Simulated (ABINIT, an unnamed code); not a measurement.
# TePb (Fm-3m): Bethe-Salpeter spectra with ABINIT, part 2 of 3

Aim: the absorption spectrum of TePb (Fm-3m) with electron-hole interaction, and what each part of the kernel does.

ABINIT 10.8.3 and the unnamed code; LDA and many-body steps on it, plane waves. Known limits of the many-body steps: not at the basis limit; model gap, bands may invert with spin-orbit coupling; mesh may overstate the screening; no spin-orbit coupling; coarse k mesh; bindings not settled in the k mesh.

So far. Step 5 (Excitons): The lowest state lies at 0.730 eV, 0.038 eV under the direct gap. Step 6 (Triplet (no exchange term)): The lowest triplet lies at 0.708 eV; without spin-orbit coupling triplets are dark, so no spectrum is read.

## 7. Beyond Tamm-Dancoff

Level of this step: Bethe-Salpeter equation on LDA with a scissors shift, plane waves, norm-conserving pseudopotentials (ABINIT).

Contents of run.abi:

```
acell 3*1.0 Angstrom
rprim 
  -0.000000000000 3.231000000000 3.231000000000
  3.231000000000 0.000000000000 3.231000000000
  3.231000000000 3.231000000000 0.000000000000
ntypat 2
znucl 52 82
natom 2
typat 1 2
xred 
  0.500000000000 0.500000000000 0.500000000000
  0.000000000000 0.000000000000 0.000000000000
pp_dirpath "pseudos"
pseudos "Te.upf, Pb.upf"
ecut 39
ngkpt 4 4 4
nshiftk 1
shiftk 0 0 0
kptopt 1
chksymbreak 0
istwfk *1
occopt 1
irdwfk 1
optdriver 99
bs_calctype 1
mbpt_sciss 0.114 eV
bs_loband 21
nband 26
bs_exchange_term 1
bs_coulomb_term 11
bs_coupling 1
bs_algorithm 1
bs_freq_mesh 0 5 0.05 eV
zcut 0.15 eV
ecuteps 3.6
ecutwfn 19.5
inclvkb 2
irdscr 1
indata_prefix "in"
outdata_prefix "out"
tmpdata_prefix "tmp"
```

On the command line:

```
$ OMP_NUM_THREADS=1 mpirun -n 4 abinit run.abi > log
```

Numbers of over 12 decimals in the logs are rounded to 6 here.

The program printed:

```text
.Version 10.8.3 of ABINIT. v10.8.2 released Aug 2026.

 Symmetries : space group Fm -3 m (#225); Bravais cF (face-center cubic)
[... echo of the input left out ...]
== DATASET  1 ==================================================================
-   mpi_nproc: 4, omp_nthreads: 1 (-1 if OMP is not activated)

--- !DatasetInfo
iteration_state: {dtset: 1, }
dimensions: {natom: 2, nkpt: 8, mband: 26, nsppol: 1, nspinor: 1, nspden: 1, mpw: 1893, }
cutoff_energies: {ecut:  19.5, pawecutdg:  -1.0, }
electrons: {nelect:   4.60000000E+01, charge:   0.00000000E+00, occopt:   1.00000000E+00, tsmear:   1.00000000E-02, }

 Exciton: Calculation of dielectric properties by solving the Bethe-Salpeter equation
 in frequency domain and reciprocal space on a transitions basis set.
 Based on a program developed by L. Reining, V. Olevano, F. Sottile,
 S. Albrecht, and G. Onida. Incorporated in ABINIT by M. Giantomassi.

.Using double precision arithmetic ; gwpc =  8

[... cell and pseudopotentials left out ...]
--------------------------------------------------------------------------------

 ==== K-mesh for the wavefunctions ====
 Number of points in the irreducible wedge :     8
[... list of points left out ...]
 Together with 48 symmetry operations and time-reversal symmetry
 yields    64 points in the full Brillouin Zone.

 ==== Q-mesh for the screening function ====
 Number of points in the irreducible wedge :     8
[... list of points left out ...]
 Together with 48 symmetry operations and time-reversal symmetry
 yields    64 points in the full Brillouin Zone.

 vcoul_init : cutoff-mode = AUXILIARY_FUNCTION
 q-points for optical limit:   1
     1)      0.000010    0.000020    0.000030
 setmesh: FFT mesh size selected  =    25x   25x   25
[...]
q = (  0.000000  1.122084  0.000000) [r.l.u.]
 q = (  0.000000  0.000000  1.122084) [r.l.u.]
 q = (  0.000000  0.971753  0.971753) [r.l.u.]
 q = (  0.971753  0.000000  0.971753) [r.l.u.]
 q = (  0.971753  0.971753  0.000000) [r.l.u.]
 Number of electrons calculated from density =   45.8246; Expected =   46.0000
 average of density, n =  0.100661
 r_s =    1.3336
 omega_plasma =   30.6046 [eV]

. Writing resonant excitonic Hamiltonian on file out_BSR; file size=   0.00 [Gb].
. Writing coupling excitonic Hamiltonian on file out_BSC; file size=   0.00 [Gb].
. Direct diagonalization of the full excitonic Hamiltonian, Matrix size= 1152
. Using LAPACK sequential version to solve FHv = ev with H positive definite.
 First excitonic eigenvalue:    0.73 [eV].
 Last  excitonic eigenvalue:    9.96 [eV].

 GW  direct gap       0.77  0.00 [eV]
 EXC direct gap       0.73  0.00 [eV]
 EXC binding energy   0.04  0.00 [eV]

 Excitonic eigenvalues up to the GW energy gap [eV]
577 (  0.73  0.00)
578 (  0.73  0.00)
579 (  0.73  0.00)
580 (  0.74  0.00)

 Macroscopic dielectric function:
 omega [eV] <KS_RPA_nlf>  <GW_RPA_nlf>  <BSE>
   0.0000  45.0951   0.0000  41.8714   0.0000  44.1412  -0.0000
   0.0500  45.1563   0.4128  41.9176   0.3012  44.1971   0.3687
   0.1000  45.3410   0.8395  42.0572   0.6099  44.3659   0.7477
[...]
0.4000  49.3997   5.0361  45.1401   3.2336  48.1182   4.1310
   0.4500  50.5685   6.5227  46.1125   4.0039  49.2963   5.1912

 Writing KS-RPA macroscopic dielectric function without local fields to file: out_RPA_NLF_MDF
 Writing GW-RPA macroscopic dielectric function without local fields to file: out_GW_NLF_MDF
 Writing EXC Macroscopic dielectric function to file: out_EXC_MDF

== END DATASET(S) ==============================================================
================================================================================

 -outvars: echo values of variables after computation  --------
           etotal      0.0000000000E+00
            nband          26
             nkpt           8
          spgroup         225
 [... the other variables as echoed above ...]

 Calculation completed.
```

This step gave:

* direct gap of the transition levels: 0.7680 eV
* transitions in the window: 576
* lowest state: 0.73 eV
* binding of the lowest state below the direct gap: 0.03800 eV
* Coulomb term of one mesh cell: 0.05733 eV

The binding is 0.66 times the screened Coulomb term of one mesh cell (0.06 eV), so it is not shown settled.

The lowest state lies at 0.730 eV, 0.038 eV under the direct gap.

Mean over the three Cartesian directions of q; broadening 0.15 eV; transition window only. Limits: finite bands, cutoff and mesh; no spin-orbit coupling; exciton not shown settled in the k mesh. Table of ε₂ by photon energy; read off at these points:

| photon energy (eV) | BSE | no electron-hole interaction | Kohn-Sham, no shift |
| --- | --- | --- | --- |
| 0.00 | 0 | 0 | 0 |
| 0.15 | 1.15 | 0.934 | 1.30 |
| 0.25 | 2.07 | 1.67 | 2.38 |
| 0.40 | 4.13 | 3.23 | 5.04 |
| 0.55 | 8.51 | 6.34 | 11.3 |
| 0.70 | 17.9 | 13.7 | 16.4 |
| 0.80 | 18.7 | 16.8 | 14.6 |
| 0.95 | 18.3 | 14.9 | 19.5 |
| 1.10 | 32.6 | 22.8 | 42.1 |
| 1.20 | 58.1 | 38.8 | 70.9 |
| 1.30 | 83.1 | 67.4 | 72.7 |
| 1.35 | 79.6 | 76.9 | 65.1 |
| 1.50 | 65.8 | 62.1 | 59.0 |
| 1.60 | 56.1 | 60.3 | 42.8 |
| 1.75 | 34.7 | 38.1 | 34.4 |
| 1.90 | 43.4 | 37.0 | 54.8 |
| 2.05 | 58.7 | 59.6 | 58.5 |
| 2.15 | 53.3 | 59.5 | 46.4 |
| 2.30 | 36.9 | 42.3 | 37.9 |
| 2.45 | 31.2 | 38.1 | 31.9 |
| 2.55 | 24.2 | 33.2 | 26.6 |
| 2.70 | 22.5 | 26.8 | 26.1 |
| 2.85 | 17.0 | 24.4 | 17.5 |
| 2.95 | 13.1 | 18.5 | 13.2 |
| 3.10 | 10.5 | 12.6 | 12.4 |
| 3.25 | 9.25 | 12.1 | 9.84 |
| 3.40 | 6.04 | 8.89 | 7.24 |
| 3.50 | 5.43 | 7.30 | 8.08 |
| 3.65 | 6.62 | 8.52 | 7.02 |
| 3.80 | 4.52 | 6.15 | 4.60 |
| 3.90 | 3.68 | 4.70 | 4.56 |
| 4.05 | 3.10 | 4.47 | 3.15 |
| 4.20 | 1.88 | 2.76 | 1.92 |
| 4.30 | 1.47 | 2.01 | 1.55 |
| 4.45 | 1.17 | 1.48 | 1.27 |
| 4.60 | 1.03 | 1.24 | 1.17 |
| 4.75 | 1.01 | 1.17 | 1.21 |
| 4.85 | 1.06 | 1.21 | 1.37 |
| 5.00 | 1.34 | 1.48 | 2.02 |

## 8. Dielectric constant by perturbation theory

This step: unnamed code; DFT, LDA, linear response to an electric field, plane waves, PAW.

The response to a uniform field gives ε∞, a yardstick for the screening that GW builds on its mesh.

Contents of input.yaml:

```yaml
crystal:
  lattice:
    - [0.0, 3.231, 3.231]
    - [3.231, 0.0, 3.231]
    - [3.231, 3.231, 0.0]
  atoms:
    - { symbol: Te, position: [0.5, 0.5, 0.5] }
    - { symbol: Pb, position: [0.0, 0.0, 0.0] }
kpoints:
  mp_grid: { grid: [6, 6, 6] }
hamiltonian:
  xc: lda
scf:
  occupations: { method: fixed }
dielectric: {}
```

On the command line:

```
$ dft run input.yaml --threads 4 --pin off --max-ram 5529MiB --backend cpu --events-out ev --progress --plain --runs-dir out
```

The program printed:

```text
Engine: dft, x86_64-unknown-linux-gnu
Pseudopotentials: kind: paw
Pseudopotential: Te, paw, valence charge 16, recommended cutoff 420 eV (normal), Te.paw
Pseudopotential: Pb, paw, valence charge 14, recommended cutoff 420 eV (normal), Pb.paw
Functional definition: SPW92
  exchange = slater_x
  correlation = pw_c
Crystal: 2 atoms, lattice volume = 67.459 Å³
[...]
site 0:
        -5.97656   -0.00000    0.00000
         0.00000   -5.97656   -0.00000
         0.00000   -0.00000   -5.97656
    site 1:
         5.97656    0.00000   -0.00000
        -0.00000    5.97656    0.00000
        -0.00000    0.00000    5.97656
  Z* charge neutrality: 2.030e-3 e pre-enforcement
  solved inside a basis spanned on kpoints, on 12×12×12 k-points, its susceptibility summed on 14×14×14: ε∞ is read to err by 1.5e-1, Z* by 3.4e-2 e (field_mesh: kpoints solves on kpoints); Z* is corrected for what the basis lacks
[key lines of the parts left out:]
SCF converged after 8 iterations
Free energy (F): -18430.256212 eV
Fermi energy:    8.340618 eV
```

Elapsed: 21 s, on 4 threads; peak memory 0.96 GiB.

The field response gives a mean ε∞ of 30.69, which the model screening below takes as its input.

## 9. Model screening

This step: ABINIT 10.8.3; Bethe-Salpeter equation on LDA with a scissors shift, plane waves, norm-conserving pseudopotentials.

run.abi, as its differences from that of step 7:

```diff
@@ -27,8 +27,8 @@
 bs_loband 21
-nband 26
+nband 27
 bs_exchange_term 1
-bs_coulomb_term 11
-bs_coupling 1
-bs_algorithm 1
-bs_freq_mesh 0 5 0.05 eV
+bs_coulomb_term 21
+bs_coupling 0
+bs_algorithm 2
+bs_freq_mesh 0 7 0.05 eV
 zcut 0.15 eV
@@ -37,3 +37,6 @@
 inclvkb 2
-irdscr 1
+mdf_epsinf 30.69
+irdden 1
+bs_haydock_niter 300
+bs_haydock_tol -0.02 0
 indata_prefix "in"
```

On the command line:

```
$ OMP_NUM_THREADS=1 mpirun -n 4 abinit run.abi > log
```

The program printed:

```text
.Version 10.8.3 of ABINIT. v10.8.2 released Aug 2026.

 Symmetries : space group Fm -3 m (#225); Bravais cF (face-center cubic)
[... echo of the input left out ...]
== DATASET  1 ==================================================================
-   mpi_nproc: 4, omp_nthreads: 1 (-1 if OMP is not activated)

--- !DatasetInfo
iteration_state: {dtset: 1, }
dimensions: {natom: 2, nkpt: 8, mband: 27, nsppol: 1, nspinor: 1, nspden: 1, mpw: 1893, }
cutoff_energies: {ecut:  19.5, pawecutdg:  -1.0, }
[...]
0.0500  45.5825   0.4129  42.3371   0.3014  44.9450   0.3754
   0.1000  45.7673   0.8397  42.4768   0.6101  45.1162   0.7617
[...]
0.4000  49.8272   5.0371  45.5609   3.2346  48.9171   4.2723
   0.4500  50.9964   6.5238  46.5336   4.0050  50.0971   5.4009

== END DATASET(S) ==============================================================
================================================================================

 -outvars: echo values of variables after computation  --------
           etotal      0.0000000000E+00
            nband          27
             nkpt           8
          spgroup         225
 [... the other variables as echoed above ...]

 Calculation completed.
```

This step gave:

- direct gap of the transition levels: 0.7680 eV
- transitions in the window: 768
- Coulomb term of one mesh cell: 0.08182 eV

The ε₂ has structure finer than the step of the table below, so its rows give means over 0.25 eV, whole bins alone (the curve runs from 0 to 6.95 eV). Peaks (eV: height): BSE 1.300: 81.6, 2.000: 57.8; no electron-hole interaction 1.350: 76.9, 2.100: 61.4; Kohn-Sham, no shift 1.250: 77.4, 2.000: 61.1.

Mean over the three Cartesian directions of q; broadening 0.15 eV; transition window only. Limits: finite bands, cutoff and mesh; no spin-orbit coupling; exciton not shown settled in the k mesh. The ε₂ by photon energy; means over each step:

```csv
photon energy (eV),BSE,no electron-hole interaction,"Kohn-Sham, no shift"
0.25,2.23,1.74,2.53
0.50,7.60,5.45,9.19
0.75,16.8,14.5,15.5
1.00,24.3,17.9,27.4
1.25,67.7,52.5,67.6
1.50,61.3,64.9,55.1
1.75,37.8,41.6,38.6
2.00,53.5,50.6,56.9
2.25,42.2,48.9,40.6
2.50,29.7,35.0,30.1
2.75,22.2,26.4,22.9
3.00,13.5,16.5,13.2
3.25,9.61,11.7,9.81
3.50,6.67,7.97,7.88
3.75,6.10,7.10,5.48
4.00,3.82,4.47,3.70
4.25,1.89,2.49,1.81
4.50,1.24,1.44,1.28
4.75,1.14,1.23,1.29
5.00,1.63,1.60,2.22
5.25,3.55,3.62,4.44
5.50,3.33,4.05,3.34
5.75,2.49,2.54,2.09
6.00,2.81,2.43,3.52
6.25,4.79,4.89,4.72
6.50,3.12,3.53,3.23
6.75,2.93,3.28,2.99
```

## 10. Empty states on the mesh, 4×4×4 mesh, 37 bands

This step: DFT, LDA, plane waves, norm-conserving pseudopotentials.

Contents of run.abi:

```
acell 3*1.0 Angstrom
rprim 
  -0.000000000000 3.231000000000 3.231000000000
  3.231000000000 0.000000000000 3.231000000000
  3.231000000000 3.231000000000 0.000000000000
ntypat 2
znucl 52 82
natom 2
typat 1 2
xred 
  0.500000000000 0.500000000000 0.500000000000
  0.000000000000 0.000000000000 0.000000000000
pp_dirpath "pseudos"
pseudos "Te.upf, Pb.upf"
ecut 39
ngkpt 4 4 4
nshiftk 1
shiftk 0.11 0.21 0.31
kptopt 3
chksymbreak 0
iscf -2
irdden 1
istwfk *1
nband 37
nbdbuf 4
tolwfr 1e-09
nstep 60
prtvol 0
indata_prefix "in"
outdata_prefix "out"
tmpdata_prefix "tmp"
```

The program printed:

```text
.Version 10.8.3 of ABINIT. v10.8.2 released Aug 2026.

 Symmetries : space group Fm -3 m (#225); Bravais cF (face-center cubic)
[... echo of the input left out ...]
== DATASET  1 ==================================================================
-   mpi_nproc: 4, omp_nthreads: 1 (-1 if OMP is not activated)

--- !DatasetInfo
iteration_state: {dtset: 1, }
dimensions: {natom: 2, nkpt: 64, mband: 37, nsppol: 1, nspinor: 1, nspden: 1, mpw: 5321, }
cutoff_energies: {ecut:  39.0, pawecutdg:  -1.0, }
[...]
-0.35850   -0.35849   -0.19057    0.03591    0.20067    0.20266    0.20870    0.38146
   0.39405    0.39881    0.45972    0.47086    0.47368    0.53458    0.53593    0.55501
   0.56740    0.90862    0.92300    0.92411    0.94888
 prteigrs : prtvol=0 or 1, do not print more k-points.

== END DATASET(S) ==============================================================
================================================================================

 -outvars: echo values of variables after computation  --------
            nband          37
             nkpt          64
          spgroup         225
 [... the other variables as echoed above ...]

 Calculation completed.
```

This step gave:

```
gap                                                           : 1.029 eV
k of the valence top                                          : -0.4725, -0.4475, -0.4225
k of the conduction bottom                                    : -0.4725, -0.4475, -0.4225
least direct gap                                              : 1.029 eV
k points computed                                             : 64
lowest point of the top converged band, above the valence top : 8.793 eV
```

On this mesh the gap is 1.029 eV.

## 11. Shifted k mesh (4×4×4)

This step: Bethe-Salpeter equation on LDA with a scissors shift, plane waves, norm-conserving pseudopotentials.

run.abi, as its differences from that of step 10:

```diff
@@ -20,10 +20,23 @@
 chksymbreak 0
-iscf -2
+istwfk *1
+occopt 1
+irdwfk 1
+optdriver 99
+bs_calctype 1
+mbpt_sciss 0.114 eV
+bs_loband 21
+nband 27
+bs_exchange_term 1
+bs_coulomb_term 21
+bs_coupling 0
+bs_algorithm 2
+bs_freq_mesh 0 7 0.05 eV
+zcut 0.15 eV
+ecuteps 3
+ecutwfn 19.5
+inclvkb 2
+mdf_epsinf 30.69
 irdden 1
-istwfk *1
-nband 37
-nbdbuf 4
-tolwfr 1e-09
-nstep 60
-prtvol 0
+bs_haydock_niter 300
+bs_haydock_tol -0.02 0
 indata_prefix "in"
```

The program printed:

```text
.Version 10.8.3 of ABINIT. v10.8.2 released Aug 2026.

 Symmetries : space group Fm -3 m (#225); Bravais cF (face-center cubic)
[... echo of the input left out ...]
== DATASET  1 ==================================================================
-   mpi_nproc: 4, omp_nthreads: 1 (-1 if OMP is not activated)

--- !DatasetInfo
iteration_state: {dtset: 1, }
dimensions: {natom: 2, nkpt: 64, mband: 27, nsppol: 1, nspinor: 1, nspden: 1, mpw: 1888, }
cutoff_energies: {ecut:  19.5, pawecutdg:  -1.0, }
[...]
0.0500  32.7832   0.1578  30.9333   0.1279  32.7405   0.1547
   0.1000  32.8591   0.3176  30.9953   0.2572  32.8151   0.3112
[...]
0.4000  34.4789   1.4604  32.3047   1.1542  34.4020   1.4193
   0.4500  34.9762   1.7149  32.7019   1.3443  34.8874   1.6617

== END DATASET(S) ==============================================================
================================================================================

 -outvars: echo values of variables after computation  --------
           etotal      0.0000000000E+00
            nband          27
             nkpt          64
          spgroup         225
 [... the other variables as echoed above ...]

 Calculation completed.
```

This step gave:

```
direct gap of the transition levels : 1.143 eV
transitions in the window           : 768
Coulomb term of one mesh cell       : 0.08182 eV
```

## 12. Empty states on the mesh, 6×6×6 mesh, 37 bands

This step: DFT, LDA, plane waves, norm-conserving pseudopotentials.

Contents of run.abi:

```
acell 3*1.0 Angstrom
rprim 
  -0.000000000000 3.231000000000 3.231000000000
  3.231000000000 0.000000000000 3.231000000000
  3.231000000000 3.231000000000 0.000000000000
ntypat 2
znucl 52 82
natom 2
typat 1 2
xred 
  0.500000000000 0.500000000000 0.500000000000
  0.000000000000 0.000000000000 0.000000000000
pp_dirpath "pseudos"
pseudos "Te.upf, Pb.upf"
ecut 39
ngkpt 6 6 6
nshiftk 1
shiftk 0.11 0.21 0.31
kptopt 3
chksymbreak 0
iscf -2
irdden 1
istwfk *1
nband 37
nbdbuf 4
tolwfr 1e-09
nstep 60
prtvol 0
indata_prefix "in"
outdata_prefix "out"
tmpdata_prefix "tmp"
```

The program printed:

```text
.Version 10.8.3 of ABINIT. v10.8.2 released Aug 2026.

 Symmetries : space group Fm -3 m (#225); Bravais cF (face-center cubic)
[... echo of the input left out ...]
== DATASET  1 ==================================================================
-   mpi_nproc: 4, omp_nthreads: 1 (-1 if OMP is not activated)

--- !DatasetInfo
iteration_state: {dtset: 1, }
dimensions: {natom: 2, nkpt: 216, mband: 37, nsppol: 1, nspinor: 1, nspden: 1, mpw: 5317, }
cutoff_energies: {ecut:  39.0, pawecutdg:  -1.0, }
[...]
-0.35851   -0.35851   -0.19134    0.03839    0.20190    0.20278    0.20553    0.39056
   0.39669    0.39889    0.46334    0.46875    0.47007    0.52739    0.53201    0.55255
   0.55810    0.92043    0.92691    0.92764    0.95759
 prteigrs : prtvol=0 or 1, do not print more k-points.

== END DATASET(S) ==============================================================
================================================================================

 -outvars: echo values of variables after computation  --------
            nband          37
             nkpt         216
          spgroup         225
 [... the other variables as echoed above ...]

 Calculation completed.
```

This step gave:

* gap: 0.8615 eV
* k of the valence top: -0.4817, -0.465, -0.4483
* k of the conduction bottom: -0.4817, -0.465, -0.4483
* least direct gap: 0.8615 eV
* k points computed: 216
* lowest point of the top converged band, above the valence top: 8.458 eV

On this mesh the gap is 0.862 eV.

## 13. Denser, shifted k mesh (6×6×6)

This step: Bethe-Salpeter equation on LDA with a scissors shift, plane waves, norm-conserving pseudopotentials.

run.abi, as its differences from that of step 12:

```diff
@@ -20,10 +20,23 @@
 chksymbreak 0
-iscf -2
+istwfk *1
+occopt 1
+irdwfk 1
+optdriver 99
+bs_calctype 1
+mbpt_sciss 0.114 eV
+bs_loband 21
+nband 27
+bs_exchange_term 1
+bs_coulomb_term 21
+bs_coupling 0
+bs_algorithm 2
+bs_freq_mesh 0 7 0.05 eV
+zcut 0.15 eV
+ecuteps 3
+ecutwfn 19.5
+inclvkb 2
+mdf_epsinf 30.69
 irdden 1
-istwfk *1
-nband 37
-nbdbuf 4
-tolwfr 1e-09
-nstep 60
-prtvol 0
+bs_haydock_niter 300
+bs_haydock_tol -0.02 0
 indata_prefix "in"
```

The program printed:

```text
.Version 10.8.3 of ABINIT. v10.8.2 released Aug 2026.

 Symmetries : space group Fm -3 m (#225); Bravais cF (face-center cubic)
[... echo of the input left out ...]
== DATASET  1 ==================================================================
-   mpi_nproc: 4, omp_nthreads: 1 (-1 if OMP is not activated)

--- !DatasetInfo
iteration_state: {dtset: 1, }
dimensions: {natom: 2, nkpt: 216, mband: 27, nsppol: 1, nspinor: 1, nspden: 1, mpw: 1892, }
cutoff_energies: {ecut:  19.5, pawecutdg:  -1.0, }
[...]
0.0500  31.1723   0.1417  29.4623   0.1153  31.0486   0.1371
   0.1000  31.2405   0.2852  29.5182   0.2319  31.1148   0.2758
[...]
0.4000  32.6924   1.3136  30.6972   1.0388  32.5192   1.2538
   0.4500  33.1368   1.5452  31.0541   1.2100  32.9472   1.4675

== END DATASET(S) ==============================================================
================================================================================

 -outvars: echo values of variables after computation  --------
           etotal      0.0000000000E+00
            nband          27
             nkpt         216
          spgroup         225
 [... the other variables as echoed above ...]

 Calculation completed.
```

This step gave:

| Item | Value |
| --- | --- |
| direct gap of the transition levels | 0.9756 eV |
| transitions in the window | 2592 |
| Coulomb term of one mesh cell | 0.05455 eV |

[end of part 2 of 3]

[Paths, hosts, dates, memory and timing lines, banners, echoed tables and standing remarks are left out of the program output.]

[Logs are printed without paths, hosts, clocks, repeated set-up lines and the standing remarks that a program may print on its own settings, such as how far it seeks lower states.]

[Runs of the session that timed out or met a known fault of the program may be left out.]

[Hosts, paths, dates, database ids (printed as entryN), source tags and the programs' standing remarks are cut or masked in the printed files.]

[G0W0 gaps are taken among the corrected bands and points alone; a level outside them can change the order at an edge.]

[Where the unnamed code stands beside ABINIT at settings called matched, ABINIT's density can come from a denser mesh and the files from another edition; pairs whose starting gaps differed by over 0.03 eV were left out, so agreement reads better than it is.]
